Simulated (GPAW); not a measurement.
## Energy-loss spectra of TiO2 (Rutile) at finite momentum

What would EELS show for TiO2 (Rutile) at finite q?

Main program and level: GPAW 26.7.0; DFT, LDA, plane-wave PAW (GPAW data sets), scalar-relativistic, RPA, finite momentum transfer.

## Step 1: The starting structure

It takes space group P4_2/mnm (No. 136, tetragonal). The conventional cell has a = 4.592 Å, b = 4.592 Å, c = 2.957 Å, α = 90.00°, β = 90.00°, γ = 90.00°. Nearest to Ti lie 6 O at 1.95 to 1.98 Å. Nearest to O lie 3 Ti at 1.95 to 1.98 Å. Farther neighbours and most contacts between anions are not listed.

Structure file:

```xyz
6
Lattice="4.5922 0.0000 0.0000 0.0000 4.5922 0.0000 0.0000 0.0000 2.9574" Properties=species:S:1:pos:R:3 pbc="T T T"
Ti    2.2961    2.2961    1.4787
Ti    0.0000    0.0000    0.0000
O     3.6965    0.8957    1.4787
O     3.1918    3.1918    0.0000
O     0.8957    3.6965    1.4787
O     1.4004    1.4004    0.0000
```

## Step 2: Bands for the response

The response needs many more empty bands than the density does.

This step: DFT, LDA, plane-wave PAW (GPAW data sets), scalar-relativistic, bands at fixed density (GPAW 26.7.0).

nscf.py reads:

```python
from ase.dft.bandgap import bandgap
from gpaw import GPAW, FermiDirac

calc = GPAW('gs.gpw').fixed_density(kpts={'size': (7, 7, 10), 'gamma': True}, nbands=76, convergence={'bands': 70},
                                    occupations=FermiDirac(0.001), txt='nscf.txt')
print('gap (eV)', bandgap(calc, output=None)[0])
print('direct gap (eV)', bandgap(calc, direct=True, output=None)[0])
print('top band over the Fermi level (eV)', min(calc.get_eigenvalues(kpt=k)[69] for k in range(len(calc.get_ibz_k_points()))) - calc.get_fermi_level())
calc.write('full.gpw', mode='all')
```

On the command line:

```console
$ OMP_NUM_THREADS=1 python nscf.py
```

Numbers of over 12 decimals in the logs are rounded to 6 here.

The log of the run:

```text
Diagonalizing LCAO Hamiltonian
Converting LCAO to pw mode
convergence criteria:
- Maximum integral of absolute [eigenst]ate change: 4e-08 eV^2 / valence electron
maximum number of iterations: 150

SCF iterations
|iter     |      energy | eigst |  dens |
|iter:   1||             | +3.30 |       |
|iter:   2||             | +2.02 |       |
|iter:   3||             | +1.03 |       |
[...]
|iter:  18||             | -6.76 |       |
|iter:  19||             | -7.16 |       |
|iter:  20||             | -7.56c|       |
SCF steps: 20
  __  _  _
 | _ |_)|_||  |
 |__||  | ||/\| - 26.7.0

Versions:
  Python: 3.12.14
  ASE:    3.29.0
  Numpy:  2.5.5
  Scipy:  1.18.1
  Libxc:  7.0.0

Input parameters:
  mode=PW(ecut=500.0),
  convergence={'bands': 70},
  gpts=array([24, 24, 16]),
  kpts=MonkhorstPack(size=(7, 7, 10), gamma=True),
  maxiter=150,
  nbands=76,
  occupations=Occupations(name='fermi-dirac', width=0.001, fixmagmom=False),
  parallel={},
  xc=XC(name='LDA')

--- standard output ---
gap (eV) 1.800687
direct gap (eV) 1.800687
top band over the Fermi level (eV) 37.333922
```

Wall time 6.2 min (1 thread of Arm Neoverse V1, shared host); peak memory 0.39 GiB.

This step gave:

* gap on the k-mesh: 1.801 eV
* direct gap on the mesh: 1.801 eV

## Step 3: Loss at finite momentum

The inverse dielectric function at finite momentum is what electrons and inelastic X-rays measure.

This step: DFT, LDA, plane-wave PAW (GPAW data sets), scalar-relativistic, RPA, finite momentum transfer (GPAW 26.7.0).

eels.py reads:

```python
import numpy as np
from gpaw.response.df import DielectricFunction

df = DielectricFunction('full.gpw', frequencies={'type': 'nonlinear', 'domega0': 0.03, 'omega2': 8},
                        ecut=50,
                        eta=0.15,
                        nbands=70,
                        txt='df.txt')
for i, q_c in enumerate([[0.1428571429, 0.0000000000, 0.0000000000], [0.2857142857, 0.0000000000, 0.0000000000], [0.4285714286, 0.0000000000, 0.0000000000]]):
    df.get_eels_spectrum(xc='RPA', q_c=np.array(q_c), filename=f'eels_{i}.csv')
```

On the command line:

```console
$ OMP_NUM_THREADS=1 python eels.py
```

The log of the run:

```text
Using integrator: PointIntegrator
NonLinearFrequencyDescriptor(from 0.000 to 97.120 eV, 538 points)
Nonperiodic BCs:  [False False False]
Using integrator: PointIntegrator
NonLinearFrequencyDescriptor(from 0.000 to 97.120 eV, 538 points)
Nonperiodic BCs:  [False False False]

Calculating chi0 body with:
    Ground state adapter containing:
    Number of spins: 1
    Number of kpoints: 490
    Number of irreducible kpoints: 96
    Number of completely occupied states: 24
    Number of partially occupied states: 24

    Linear response parametrization:
    q_c: [0.1428571429, 0.0, 0.0]
    Number of frequency points: 538
    Planewave cutoff: 50.0
    Number of bands: 70
    Number of planewaves: 51
    Broadening (eta): 0.15

Integrating chi0 body.

Symmetries of q_c:
    Direct symmetries (Uq -> q): 2
    Indirect symmetries (TUq -> q): 0
In total 2 allowed symmetries.

294 groups of equivalent kpoints. 40.0% reduction.

Integral kind: spectral function
```

It took 2.7 min on 1 thread; peak memory 0.32 GiB.

This step gave:

```
centre of weight of the strongest loss peak in the window : 27.21 eV
```

The loss function −Im 1/ε(q,E) has structure finer than the step of the table below, so its rows give means over 1 eV, whole bins alone (the curve runs from 0 to 36 eV). Peaks (eV: height): q = 0.20 Å⁻¹ 11.0: 0.730, 13.8: 0.842, 27.5: 1.03; q = 0.39 Å⁻¹ 11.2: 0.685, 13.8: 0.795, 26.1: 0.963; q = 0.59 Å⁻¹ 14.2: 0.825, 23.6: 0.859, 26.3: 0.899.

The momentum lies along (1.00, 0.00, 0.00). The loss function −Im 1/ε(q,E) by energy loss; means over each step:

```csv
energy loss (eV),q = 0.20 Å⁻¹,q = 0.39 Å⁻¹,q = 0.59 Å⁻¹
1,0.00198,0.00178,0.00155
2,0.00650,0.00542,0.00439
3,0.0409,0.0309,0.0229
4,0.0884,0.0804,0.0674
5,0.166,0.153,0.136
6,0.196,0.186,0.169
7,0.157,0.151,0.138
8,0.182,0.178,0.168
9,0.315,0.264,0.228
10,0.529,0.475,0.393
11,0.668,0.649,0.598
12,0.615,0.598,0.588
13,0.589,0.568,0.544
14,0.732,0.748,0.730
15,0.578,0.552,0.529
16,0.497,0.474,0.445
17,0.458,0.473,0.482
18,0.421,0.452,0.437
19,0.438,0.436,0.421
20,0.446,0.480,0.501
21,0.555,0.558,0.529
22,0.667,0.641,0.619
23,0.743,0.762,0.741
24,0.848,0.810,0.779
25,0.859,0.809,0.748
26,0.946,0.917,0.820
27,0.949,0.893,0.832
28,0.990,0.930,0.833
29,0.902,0.883,0.830
30,0.935,0.891,0.840
31,0.811,0.806,0.800
32,0.686,0.740,0.769
33,0.548,0.577,0.605
34,0.530,0.547,0.564
35,0.455,0.479,0.508
```

## Step 4: What came out

```json
{
  "centre of weight of the strongest loss peak in the window (loss at finite momentum, q = 0.20 per Å)": "27.2 eV"
}
```

**Reading.** At q = 0.20 Å⁻¹ the loss function has distinct maxima near 13.7 eV, 26.0 eV, 27.5 eV and 29.8 eV. Heights and fine structure depend on the k-mesh and the broadening typed. The window ends at 36 eV, and stronger loss can lie above it. Excitons are missing, and the LDA gap sets the onset of loss too low as a rule.

[Machine, clock and banner lines and Python warnings are left out of the logs.]

[Logs are printed without paths, hosts, clocks, repeated set-up lines and the standing remarks that a program may print on its own settings, such as how far it seeks lower states.]

[Hosts, paths, dates, database ids (printed as entryN), source tags and the programs' standing remarks are cut or masked in the printed files.]
